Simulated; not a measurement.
# The valence band of CsPbBr3 as photoemission sees it

What would valence photoemission of CsPbBr3 look like, and what sets its shape?

Main program and level: unnamed code; DFT, PBE, plane-wave PAW, default files, scalar-relativistic, in the first sound run; inputs show where later runs differ.

This is a report of a sequence of runs, with most program output left out.

## Step 1: The structure

Symmetry: Pm-3m, No. 221, cubic system. Conventional cell: a = 5.870 Å, b = 5.870 Å, c = 5.870 Å, α = 90.00°, β = 90.00°, γ = 90.00°. Pb has 6 Br at 2.94 Å nearest. Nearest to Cs lie 12 Br at 4.15 Å. Nearest to Br lie 2 Pb at 2.94 Å and 4 Cs at 4.15 Å. Farther neighbours and most contacts between anions are not listed.

## Step 2: Self-consistent run, DOS and bands

The base run gives the projected DOS, from which the spectra are built. The DOS is taken on a denser mesh than the density.

Contents of input.yaml:

```yaml
crystal:
  lattice:
    - [5.87, 0.0, 0.0]
    - [0.0, 5.87, 0.0]
    - [0.0, 0.0, 5.87]
  atoms:
    - { symbol: Pb, position: [0.5, 0.5, 0.5] }
    - { symbol: Cs, position: [0.0, 0.0, 0.0] }
    - { symbol: Br, position: [0.5, 0.5, 0.0] }
    - { symbol: Br, position: [0.5, 0.0, 0.5] }
    - { symbol: Br, position: [0.0, 0.5, 0.5] }
kpoints:
  mp_grid: { grid: [4, 4, 4] }
  band_path:
    path:
      - [[0.0, 0.0, 0.0], [0.0, 0.5, 0.0], [0.5, 0.5, 0.0], [0.0, 0.0, 0.0], [0.5, 0.5, 0.5], [0.0, 0.5, 0.0]]
      - [[0.5, 0.5, 0.5], [0.5, 0.5, 0.0]]
    npoints: 15
scf:
  occupations: { method: fermi_dirac, width: 0.02 }
  n_extra_bands: 14
hamiltonian:
  xc: pbe
  pseudopotentials: { kind: paw }
output:
  forces: true
  stress: true
  dos:
    projected: true
    de: 0.05
    e_range: [-30, 12]
    nscf_kmesh: { grid: [8, 8, 8] }
  fatbands: true
  write_density: true
  write_potential: true
  elf: true
  volumetric_format: npy
```

On the command line:

```console
dft run input.yaml --threads 2 --pin off --max-ram 4096MiB --backend cpu --events-out ev --progress --plain --runs-dir out
```

It took 18 s on 2 threads of Arm Neoverse V2, shared host; peak memory 0.62 GiB.

This step gave:

- free energy: -25933.1846 eV
- Fermi energy: 4.597 eV
- symmetry operations: 48
- pressure: 1.559 GPa
- gap on the k-mesh: 1.522 eV
- zero of energy: valence-band maximum
- share of occupied states in no projected shell: 0.0029 of the occupied states in the window
- gap on the path: 1.522 eV
- least direct gap on the path: 1.522 eV
- valence top on path: 0 eV

The electronic bands at the labelled points (eV, zero at the valence-band maximum; v1 is the highest filled band, c1 the lowest empty one):

```tsv
point	v4	v3	v2	v1	c1	c2	c3	c4
Γ	-2.19	-2.07	-2.07	-2.07	2.98	4.07	4.07	4.83
0.53 of the way	-2.26	-2.14	-2.14	-2.02	3.61	4.15	4.50	4.57
X	-2.32	-2.18	-2.18	-1.45	2.56	4.43	5.04	5.09
0.47 of the way	-2.28	-2.20	-1.95	-1.30	2.34	3.95	4.83	5.05
M	-2.41	-2.30	-1.71	-0.71	2.08	2.08	4.86	5.14
0.47 of the way	-2.24	-2.18	-1.94	-1.90	3.74	3.77	4.29	4.86
Γ	-2.19	-2.07	-2.07	-2.07	2.98	4.07	4.07	4.83
0.47 of the way	-2.06	-1.99	-1.99	-1.99	3.77	3.87	3.87	4.50
R	-1.70	-1.70	-1.70	0.00	1.52	1.52	1.52	4.48
0.47 of the way	-2.01	-1.96	-1.85	-1.10	2.01	3.28	3.38	4.80
X	-2.32	-2.18	-2.18	-1.45	2.56	4.43	5.04	5.09
jump to R	-1.70	-1.70	-1.70	0.00	1.52	1.52	1.52	4.48
0.47 of the way	-1.94	-1.94	-1.71	-0.54	1.78	1.78	3.13	4.86
M	-2.41	-2.30	-1.71	-0.71	2.08	2.08	4.86	5.14
```

Of the projections kept (Pb s, Pb p, Cs s, Cs p, Br s, Br p, not projected), the largest for each band there; the rest of the weight can lie on other orbitals:

```tsv
point	v4	v3	v2	v1	c1	c2	c3	c4
Γ	Br p 1.00	Br p 0.99	Br p 0.99	Br p 0.99	Cs s 0.80	not projected 1.00	not projected 1.00	not projected 1.00
X	Br p 0.99	Br p 0.99	Br p 0.99	Br p 0.82	Pb p 0.79	Cs s 0.72	not projected 1.00	not projected 0.99
M	Br p 0.99	Br p 0.98	Br p 1.00	Br p 0.74	Pb p 0.76	Pb p 0.76	Pb p 0.65	not projected 1.00
Γ	Br p 1.00	Br p 0.99	Br p 0.99	Br p 0.99	Cs s 0.80	not projected 1.00	not projected 1.00	not projected 1.00
R	Br p 1.00	Br p 1.00	Br p 1.00	Br p 0.69	Pb p 0.85	Pb p 0.85	Pb p 0.85	Cs s 0.83
X	Br p 0.99	Br p 0.99	Br p 0.99	Br p 0.82	Pb p 0.79	Cs s 0.72	not projected 1.00	not projected 0.99
```

The DOS has structure finer than the step of the table below, so its rows give means over 2 eV, whole bins alone (the curve runs from -23.0 to 7.52 eV). Peaks (eV: height): total -21.5: 20, -16.8: 64.5, -8.3: 58.9, -2.2: 18.8; Br 4p -3.0: 7.51, -2.4: 11.4, -2.2: 18.3; Cs 5p -8.3: 56.9; Pb 6s -14.7: 0.343, -8.4: 1.68, -8.2: 1.45, -1.5: 0.322; Pb 6p -4.1: 1.37, 2.5: 1.66, 4.7: 1.49, 5.0: 1.91.

* holds the states left over by the projection beside any projected weight of its own. Table of DOS by E, zero at the valence-band maximum; means over each step; 7 of 10 lines; values in states/eV/cell:

```tsv
E (eV)	total	Br 4p	Cs 5p	Pb 6s	Pb 6p	Br 4s	Cs 6p*
-18	0	0	0	0	0	0	0
-16	5.00	0.0128	0	3.4e-4	0.00188	0.0583	0
-14	3.00	0.00592	0.00116	0.0500	0.171	2.66	0
-12	0	0	0	0	0	0	0
-10	0.00127	3.9e-4	0	8.7e-4	2.2e-6	0	0
-8	4.00	0.229	2.97	0.724	0.0141	0.0537	0.00282
-6	2.5e-4	0	0	2.2e-4	0	2.4e-5	0
-4	2.29	1.73	0	0.0270	0.450	0.0247	0.0198
-2	6.55	6.17	0	0.132	0.121	0.0192	0.0625
0	0.155	0.102	0	0.0370	0.0114	0.00183	0.00161
2	1.01	0.113	0	0.00637	0.751	0.0840	0.0508
4	3.10	0.362	0	0.0144	0.975	0.0806	1.06
6	5.73	0.188	0	0.00382	0.373	0.00657	4.99
```

Simulated valence spectra by photon energy, shown to 13 eV, since a deeper line would dwarf them at some energies; the 100 % can be that line's tail at the edge; this run's widths, added to any smearing of the DOS itself: Gaussian 0.2 eV, Lorentzian 0.2 eV. Table of intensity by binding energy, zero at the valence-band maximum; values in % of the maximum within 13 eV:

```tsv
binding energy (eV)	21.2 eV	150 eV	1486.7 eV	2150 eV	9251.7 eV
-1.0	0.419	0.489	0.308	0.272	0.168
-0.5	0.604	0.685	0.430	0.377	0.231
0.0	1.02	1.13	0.704	0.618	0.393
0.5	2.74	3.04	1.91	1.69	1.26
1.0	8.56	9.43	5.91	5.24	3.97
1.5	20.3	21.3	13.2	11.4	6.99
2.0	85.9	86.0	52.4	44.4	20.7
2.5	70.5	70.8	43.1	36.5	17.0
3.0	42.8	44.1	26.8	23.0	12.0
3.5	20.1	20.6	12.8	11.2	6.95
4.0	23.7	23.1	14.7	13.0	8.45
4.5	5.61	5.59	3.59	3.17	2.07
5.0	1.30	1.53	1.01	0.911	0.633
5.5	0.703	1.03	0.715	0.660	0.513
6.0	0.463	0.910	0.681	0.646	0.566
6.5	0.335	1.03	0.828	0.806	0.794
7.0	0.275	1.78	1.48	1.48	1.75
7.5	-	5.92	4.75	4.84	6.76
8.0	-	26.5	25.1	25.2	29.0
8.5	-	42.4	43.7	43.7	45.3
9.0	-	4.39	4.07	4.07	4.56
9.5	-	1.53	1.37	1.37	1.41
10.0	-	1.00	0.824	0.824	0.827
10.5	-	0.856	0.639	0.641	0.631
11.0	-	0.856	0.585	0.589	0.577
11.5	-	0.961	0.607	0.614	0.605
12.0	-	1.20	0.702	0.712	0.717
12.5	-	1.67	0.909	0.926	0.966
```

Maxima picked by a test of local sharpness, so broad peaks and shoulders can be missing; peaks within 0.45 eV of a curve's cut are left out. Valence peaks, by row:

```tsv
photon energy (eV)	binding energy (eV)	height (% of the maximum within 13 eV)	main shell	its share (%)
21.2	4.1	24.83	Br 4p	89.68
21.2	2.15	100	Br 4p	99.61
150	21.5	82.34	Cs 5s	99.38
150	16.8	488.4	Pb 5d	98.78
150	14.35	166.3	Br 4s	96.02
150	8.3	93.89	Cs 5p	88.66
150	4.05	24.1	Br 4p	91.81
150	2.15	100	Br 4p	98.87
1487	21.5	37.98	Cs 5s	99.01
1487	16.8	400	Pb 5d	99.39
1487	14.35	67.36	Br 4s	91.52
1487	8.3	100	Cs 5p	93.07
1487	4.05	15.36	Br 4p	87.42
1487	2.15	60.84	Br 4p	98.62
2150	21.5	39.64	Cs 5s	99.04
2150	16.8	415.1	Pb 5d	99.42
2150	14.35	68.47	Br 4s	91.17
2150	8.3	100	Cs 5p	93
2150	4.05	13.52	Br 4p	83.72
2150	2.15	51.51	Br 4p	98.23
9252	21.5	69.93	Cs 5s	99.58
9252	16.8	278.5	Pb 5d	98.88
9252	14.35	91.75	Br 4s	93.75
9252	8.3	100	Cs 5p	88.64
9252	4.05	8.827	Br 4p	56.32
9252	2.15	23.69	Br 4p	93.78
```

Shapes are the site's partial DOS without matrix elements, which overweights lines from ligand s bands. The intensity by emission energy less the core level's binding energy, zero at the valence-band maximum; read off at these points; values in % of the unpolarised maximum:

```tsv
emission energy less the core level's binding energy (eV)	Br K-beta valence	Br L3-N1
-22.50	0.537	0.559
-22.00	0.571	0.637
-21.50	0.606	0.732
-21.00	0.639	0.850
-20.50	0.675	0.999
-20.00	0.716	1.19
-19.50	0.765	1.45
-19.00	0.825	1.81
-18.50	0.898	2.35
-18.00	0.989	3.22
-17.50	1.10	4.83
-17.00	1.21	7.37
-16.50	1.28	9.56
-16.00	1.34	14.0
-15.50	1.41	26.7
-15.00	1.51	59.2
-14.50	1.63	97.9
-14.38	1.65	99.8
-14.00	1.75	77.4
-13.50	1.89	35.9
-13.00	2.06	16.9
-12.50	2.28	9.48
-12.00	2.56	6.03
-11.50	2.91	4.19
-11.00	3.35	3.10
-10.50	3.94	2.42
-10.00	4.74	2.00
-9.50	5.83	1.81
-9.00	7.20	1.93
-8.50	8.61	2.42
-8.00	9.67	2.64
-7.50	10.5	2.08
-7.00	11.6	1.37
-6.50	13.7	0.947
-6.00	17.0	0.754
-5.50	22.4	0.670
-5.00	30.6	0.667
-4.50	42.2	0.790
-4.00	56.6	1.07
-3.50	72.9	1.38
-3.00	89.2	1.44
-2.50	99.4	1.11
-2.38	100.0	1.03
-2.00	95.6	0.817
-1.50	78.3	0.665
-1.00	57.5	0.546
-0.50	40.5	0.404
0.00	28.6	0.298
0.50	20.7	0.240
1.00	15.5	0.207
```

Window up to 7.5 eV. Shell moments, by row:

```tsv
element	shell	occupied states an atom	centre of occupied part (eV)	rms width of occupied part (eV)	centre up to the window's top (eV)	rms width up to the window's top (eV)
Pb	6s	1.942	-7.154	3.147	-6.881	3.547
Pb	6p	1.543	-6.019	4.701	1.151	5.072
Pb	5d	9.997	-16.73	0.755	-16.73	0.8153
Cs	5s	1.993	-21.5	3.55e-15	-21.5	3.55e-15
Cs	6s	0.2515	-7.53	5.761	3.068	4.744
Cs	5p	5.947	-8.301	0.1272	-8.301	0.1272
Cs	6p*	0.1734	-2.77	1.226	5.814	1.324
Br	4s	1.88	-14.15	1.741	-13.15	4.385
Br	4p	5.503	-2.703	1.364	-2.171	2.299
```

Shapes are the site's partial DOS without matrix elements, which overweights lines from ligand s bands. Emission peaks, by row:

```tsv
line	energy (eV)	height (%)
Br K-beta valence	-2.35	100
Br L3-N1	-14.4	100
```

Table of broadened DOS, unweighted empty DOS by E, zero at the valence-band maximum; read off at these points:

```tsv
E (eV)	broadened DOS, unweighted empty DOS (states/eV/cell)
-0.93	0
-0.73	0
-0.53	0
-0.33	0
-0.13	0
-0.03	0
0.17	0
0.37	0
0.57	0
0.77	2.3e-5
0.97	6.6e-4
1.17	0.00872
1.37	0.0572
1.57	0.211
1.77	0.521
2.07	1.27
2.27	1.76
2.47	2.00
2.67	1.92
2.87	1.69
3.07	1.59
3.27	1.70
3.47	1.90
3.67	1.99
3.87	2.05
4.17	2.66
4.37	3.38
4.57	4.62
4.77	6.19
4.97	7.44
5.17	8.01
5.37	7.51
5.57	6.67
5.77	6.94
6.07	6.74
6.27	4.96
6.47	3.55
6.67	3.00
6.87	3.11
```

ELF in the ac plane at fractional y = 0.500, with atoms of Pb and Br within 0.2 Å of it. It is the smooth field of the valence electrons, not physical close to the nuclei.

Ten even steps from '0' (0.00) to '9' (0.87), each cell a mean:
```
0004899205996200
0002689879984000
2100257888741002
7520013343210146
9862012332211489
9984124444322799
4796234213423895
0396243001434870
0596243002433882
8995234334423799
9973123443211589
8741012222100268
4310135666420024
1001479999862000
0003799537985100
0014898004997200
```
Columns run along a (5.9 Å), rows up along c (5.9 Å). Atoms in or near the plane, at fractional coordinates: Pb at (0.50, 0.50), Br at (0.50, 0.00), Br at (0.00, 0.50).

Electrostatic potential energy in the ac plane at fractional y = 0.500, with atoms of Pb and Br within 0.2 Å of it. With pseudopotentials it is smooth inside the atoms' cores, unlike the true potential.

Values in eV, 16 rows by 16 columns, each cell a mean:
```
  8   8   8   8   7  -1 -35 -66 -68 -57 -15   5   8   8   8   8
  8   8   8   8   8   4 -10 -36 -43 -24  -1   6   8   8   8   8
  8   8   8   8   8   6   3  -2  -4   1   5   7   8   8   8   8
  8   8   8   8   8   7   5   3   3   4   6   7   8   8   8   8
  4   5   7   7   7   5   2  -2  -4  -1   3   6   7   7   6   5
-20  -8   3   6   5   1 -12 -26 -29 -21  -5   3   6   5  -1 -15
-62 -44  -9   3   3  -7 -32 -36 -33 -37 -21  -1   4   1 -24 -57
-68 -63 -21   2   2 -14 -37 -26 -20 -33 -29  -4   3  -4 -43 -68
-68 -57 -16   2   2 -11 -36 -31 -26 -36 -26  -2   3  -2 -36 -66
-42 -24  -1   5   4  -3 -22 -36 -37 -32 -12   2   5   3 -10 -35
 -2   2   6   7   6   3  -3 -11 -14  -7   1   5   7   6   4  -1
  7   7   8   8   7   6   4   2   2   3   5   7   8   8   8   7
  8   8   8   8   8   7   5   2   2   3   6   7   8   8   8   8
  8   8   8   8   8   6  -1 -16 -21  -9   3   7   8   8   8   8
  8   8   8   8   7   2 -24 -57 -63 -44  -8   5   8   8   8   8
  8   8   8   8   7  -2 -42 -68 -68 -62 -20   4   8   8   8   8
```
Columns run along a (5.9 Å; values clipped at the 3rd and 97th percentile), rows up along c (5.9 Å). Atoms in or near the plane, at fractional coordinates: Pb at (0.50, 0.50), Br at (0.50, 0.00), Br at (0.00, 0.50).

Valence density in the ac plane at fractional y = 0.500, with atoms of Pb and Br within 0.2 Å of it. It is the smooth field of the valence electrons, not physical close to the nuclei.

Ten steps, logarithmic in the rise over the least value, from '0' (0.00 × 1e0 e/Å³) to '9' (9.02 × 1e0 e/Å³), each cell a mean:
```
0000245445531000
0000134555421000
0000123443210000
1100012232110011
3221112333211123
5432124565321245
5543236887532355
2553247998633454
4553247998532454
5542235776422345
4321113443211234
2110012222110112
0000012333210000
0000124554320000
0000135555421000
0000245425531000
```
Columns run along a (5.9 Å), rows up along c (5.9 Å). Atoms in or near the plane, at fractional coordinates: Pb at (0.50, 0.50), Br at (0.50, 0.00), Br at (0.00, 0.50).

The spectra weight each projected shell by its atomic cross section (Dirac–Hartree–Slater) and angular factor, for linear light with the analyser at 30° from the polarisation. Broadening, on top of any smearing of the DOS itself: a Gaussian of 0.2 eV and a Lorentzian of 0.2 eV plus 0 times the binding energy (full widths), Fermi edge at 20 K. Curves are cut 10 eV under the photon energy, above any shell that the free atom's threshold puts out of reach, or at the lower edge of the window: 7.3 eV at 21.2 eV, 23 eV at 150 eV, 23 eV at 1486.7 eV, 23 eV at 2150 eV and 23 eV at 9251.7 eV. A star in tables and legends marks shells that hold the states left over by the projection (0.3 % of the filled ones), a stand-in for orbitals that the files don't project on. Dipole terms alone, which is rough above 3 keV; no background, satellites or final-state effects.

Share of each shell in the spectrum's area (%), by photon energy:

```tsv
shell	21.2 eV	150 eV	1486.7 eV	2150 eV	9251.7 eV
Pb 6s	0.2	1.3	1.5	1.7	4.8
Pb 6p	2.3	0.3	0.6	0.8	1.7
Pb 5d	0.0	40.7	49.6	51.9	41.8
Cs 5s	0.0	6.2	4.2	4.4	9.4
Cs 5p	0.0	6.4	10.5	10.6	12.2
Br 4s	0.0	20.9	11.9	12.2	20.3
Br 4p	97.5	24.1	21.6	18.4	9.7
```

At this level the gap is 1.52 eV on the path.

## Step 3: With spin–orbit coupling

This step: DFT, PBE, plane-wave PAW, default files, with spin-orbit coupling.

Spin–orbit coupling splits and shifts levels of heavy atoms, so the bands are solved again with spinors.

input.yaml, the sections that differ from step 2:

```yaml
scf:
  occupations: { method: fermi_dirac, width: 0.02 }
  n_extra_bands: 28
hamiltonian:
  xc: pbe
  pseudopotentials: { kind: paw_fr }
output:
  forces: true
  stress: true
  dos:
    projected: true
    de: 0.05
    e_range: [-30, 12]
    nscf_kmesh: { grid: [8, 8, 8] }
    method: { smearing: { sigma: 0.08, scheme: gaussian } }
  fatbands: true
magnetization:
  noncollinear: true
  spin_orbit: true
# crystal, kpoints: as in step 2
```

The job ended after 4.6 min (2 threads; peak memory 1.5 GiB; 9.2 min of CPU time).

Numbers from this step:

| Item | Value |
| --- | --- |
| free energy | -25976.9708 eV |
| Fermi energy | 4.050 eV |
| gap by band count | 0.2991 eV |
| pressure | 1.478 GPa |
| zero of energy | Fermi level |
| DOS at the Fermi level | 0.0051 states/eV/cell |
| gap on the path | 0.3 eV |

Electronic bands along the path, in eV, zero at the Fermi level; v1 is the highest filled band, c1 the lowest empty one:

```tsv
point	v4	v3	v2	v1	c1	c2	c3	c4
Γ	-2.12	-2.12	-2.12	-2.12	2.77	2.77	3.85	3.85
0.53 of the way	-2.20	-2.20	-2.11	-2.11	3.32	3.32	3.52	3.52
X	-2.27	-2.27	-1.61	-1.61	2.06	2.06	4.19	4.19
0.47 of the way	-2.13	-2.13	-1.46	-1.46	1.80	1.80	3.76	3.76
M	-1.92	-1.92	-0.86	-0.86	1.09	1.09	2.39	2.39
0.47 of the way	-2.13	-2.13	-2.00	-2.00	2.81	2.81	3.80	3.80
Γ	-2.12	-2.12	-2.12	-2.12	2.77	2.77	3.85	3.85
0.47 of the way	-2.10	-2.10	-2.07	-2.07	2.73	2.73	3.73	3.73
R	-1.82	-1.82	-0.15	-0.15	0.15	0.15	1.77	1.77
0.47 of the way	-2.02	-2.02	-1.27	-1.27	1.39	1.39	3.00	3.00
X	-2.27	-2.27	-1.61	-1.61	2.06	2.06	4.19	4.19
jump to R	-1.82	-1.82	-0.15	-0.15	0.15	0.15	1.77	1.77
0.47 of the way	-1.89	-1.89	-0.72	-0.72	0.78	0.78	2.05	2.05
M	-1.92	-1.92	-0.86	-0.86	1.09	1.09	2.39	2.39
```

Of the projections kept (Pb s, Pb p, Cs s, Cs p, Br s, Br p, not projected), the largest for each band there; the rest of the weight can lie on other orbitals:

```tsv
point	v4	v3	v2	v1	c1	c2	c3	c4
Γ	Br p 0.99	Br p 0.99	Br p 0.99	Br p 0.99	Cs s 0.80	Cs s 0.80	not projected 1.00	not projected 1.00
X	Br p 0.99	Br p 0.99	Br p 0.83	Br p 0.83	Pb p 0.77	Pb p 0.77	Cs s 0.69	Cs s 0.69
M	Br p 0.99	Br p 0.99	Br p 0.74	Br p 0.74	Pb p 0.76	Pb p 0.76	Pb p 0.74	Pb p 0.74
Γ	Br p 0.99	Br p 0.99	Br p 0.99	Br p 0.99	Cs s 0.80	Cs s 0.80	not projected 1.00	not projected 1.00
R	Br p 1.00	Br p 1.00	Br p 0.68	Br p 0.68	Pb p 0.88	Pb p 0.88	Pb p 0.84	Pb p 0.84
X	Br p 0.99	Br p 0.99	Br p 0.83	Br p 0.83	Pb p 0.77	Pb p 0.77	Cs s 0.69	Cs s 0.69
```

Side by side:

```tsv
quantity	this run	base run	difference
gap on the path (eV)	0.3	1.5223	-1.22
```

The two runs differ clearly in the gap on the path: 0.3 eV against 1.52 eV.

## Step 4: With RPBE

This step: DFT, RPBE, plane-wave PAW, default files, scalar-relativistic.

The run is repeated with RPBE on the same cell, to see how much the levels hang on the functional.

Changes to input.yaml since step 3:

```diff
@@ -20,6 +20,6 @@
   occupations: { method: fermi_dirac, width: 0.02 }
-  n_extra_bands: 28
+  n_extra_bands: 14
 hamiltonian:
-  xc: pbe
-  pseudopotentials: { kind: paw_fr }
+  xc: rpbe
+  pseudopotentials: { kind: paw }
 output:
@@ -32,6 +32,2 @@
     nscf_kmesh: { grid: [8, 8, 8] }
-    method: { smearing: { sigma: 0.08, scheme: gaussian } }
   fatbands: true
-magnetization:
-  noncollinear: true
-  spin_orbit: true
```

Elapsed: 17 s, on 2 threads; peak memory 0.6 GiB.

Numbers from this step:

```yaml
free_energy: -25977.0095 eV
fermi_energy: 4.796 eV
pressure: 2.897 GPa
gap_on_the_k_mesh: 1.623 eV
zero_of_energy: valence-band maximum
share_of_occupied_states_in_no_projected_shell: 0.0027 of the occupied states in the window
gap_on_the_path: 1.623 eV
least_direct_gap_on_the_path: 1.623 eV
```

The electronic bands at the labelled points (eV, zero at the valence-band maximum; v1 is the highest filled band, c1 the lowest empty one):

```tsv
point	v4	v3	v2	v1	c1	c2	c3	c4
Γ	-2.21	-2.09	-2.09	-2.09	3.28	4.28	4.28	4.98
0.53 of the way	-2.27	-2.15	-2.15	-2.03	3.86	4.24	4.70	4.75
X	-2.33	-2.19	-2.19	-1.46	2.63	4.66	5.26	5.31
0.47 of the way	-2.29	-2.21	-1.97	-1.31	2.41	4.02	5.06	5.14
M	-2.42	-2.31	-1.74	-0.71	2.15	2.15	4.94	5.30
0.47 of the way	-2.25	-2.20	-1.96	-1.90	3.83	3.86	4.51	5.03
Γ	-2.21	-2.09	-2.09	-2.09	3.28	4.28	4.28	4.98
0.47 of the way	-2.06	-2.01	-2.01	-2.01	3.93	3.94	3.94	4.67
R	-1.73	-1.73	-1.73	0.00	1.62	1.62	1.62	4.72
0.47 of the way	-2.02	-1.98	-1.88	-1.10	2.09	3.36	3.48	5.02
X	-2.33	-2.19	-2.19	-1.46	2.63	4.66	5.26	5.31
jump to R	-1.73	-1.73	-1.73	0.00	1.62	1.62	1.62	4.72
0.47 of the way	-1.96	-1.96	-1.74	-0.54	1.86	1.86	3.23	5.10
M	-2.42	-2.31	-1.74	-0.71	2.15	2.15	4.94	5.30
```

Of the projections kept (Pb s, Pb p, Cs s, Cs p, Br s, Br p, not projected), the largest for each band there; the rest of the weight can lie on other orbitals:

```tsv
point	v4	v3	v2	v1	c1	c2	c3	c4
Γ	Br p 1.00	Br p 0.99	Br p 0.99	Br p 0.99	Cs s 0.80	not projected 1.00	not projected 1.00	not projected 1.00
X	Br p 0.99	Br p 0.99	Br p 0.99	Br p 0.82	Pb p 0.79	Cs s 0.71	not projected 0.99	not projected 1.00
M	Br p 0.99	Br p 0.98	Br p 1.00	Br p 0.74	Pb p 0.76	Pb p 0.76	Pb p 0.66	not projected 1.00
Γ	Br p 1.00	Br p 0.99	Br p 0.99	Br p 0.99	Cs s 0.80	not projected 1.00	not projected 1.00	not projected 1.00
R	Br p 1.00	Br p 1.00	Br p 1.00	Br p 0.69	Pb p 0.85	Pb p 0.85	Pb p 0.85	Cs s 0.82
X	Br p 0.99	Br p 0.99	Br p 0.99	Br p 0.82	Pb p 0.79	Cs s 0.71	not projected 0.99	not projected 1.00
```

Maxima picked by a test of local sharpness, so broad peaks and shoulders can be missing; peaks within 0.45 eV of a curve's cut are left out. Valence peaks, by row:

```tsv
photon energy (eV)	binding energy (eV)	height (% of the maximum within 13 eV)	main shell	its share (%)
21.2	4.05	21.94	Br 4p	90.07
21.2	2.9	42.25	Br 4p	98.25
21.2	2.15	100	Br 4p	99.66
40.8	16.85	1277	Pb 5d	99.96
40.8	14.3	40.97	Pb 5d	75.2
40.8	8.4	100	Cs 5p	95.13
40.8	4.05	20.34	Br 4p	73.33
40.8	2.9	34.92	Br 4p	89.68
40.8	2.15	77.38	Br 4p	97.15
1487	21.55	18.23	Cs 5s	93.2
1487	16.85	292.7	Pb 5d	99.29
1487	14.35	57.44	Br 4s	85.72
1487	8.4	100	Cs 5p	92.67
1487	4.05	20.69	Br 4p	86.77
1487	2.9	39.8	Br 4p	94.7
1487	2.15	91.64	Br 4p	98.72
9252	21.55	29.82	Cs 5s	97.05
9252	16.85	193.8	Pb 5d	98.69
9252	14.35	70.16	Br 4s	90.16
9252	8.4	100	Cs 5p	89.36
9252	4.05	12.25	Br 4p	61.36
9252	2.95	18.81	Br 4p	82.7
9252	2.15	39.63	Br 4p	95.61
```

Spectra as before, but with a recipe of its own (widths, and in some runs the light), which changes peak heights and what is resolved: Gaussian 0.15 eV, Lorentzian 0.05 eV plus 0.03 times the binding energy, linear light, analyser at 54.7°, Fermi edge at 300 K; some photon energies differ too.

The two runs compared:

```tsv
quantity	this run	base run	difference
gap on the path (eV)	1.6227	1.5223	0.100
least direct gap on the path (eV)	1.6227	1.5223	0.100
gap on the k-mesh (eV)	1.6227	1.5223	0.100
```

One result that differs is the gap on the k-mesh, 1.62 eV against 1.52 eV.

At this level the gap is 1.62 eV on the path.

(Part 1 of 2 ends here.)

[Logs are printed without paths, hosts, clocks, repeated set-up lines and the standing remarks that a program may print on its own settings, such as how far it seeks lower states.]

[Hosts, paths, dates, database ids (printed as entryN), source tags and the programs' standing remarks are cut or masked in the printed files.]

[Maps of the electrostatic potential energy from the program leave out the sawtooth potential of an applied field or a dipole correction, so their vacuum need not be flat; work functions include it.]

[Peak lists hold at most the 14 tallest peaks of each spectrum; further lines can be left out.]
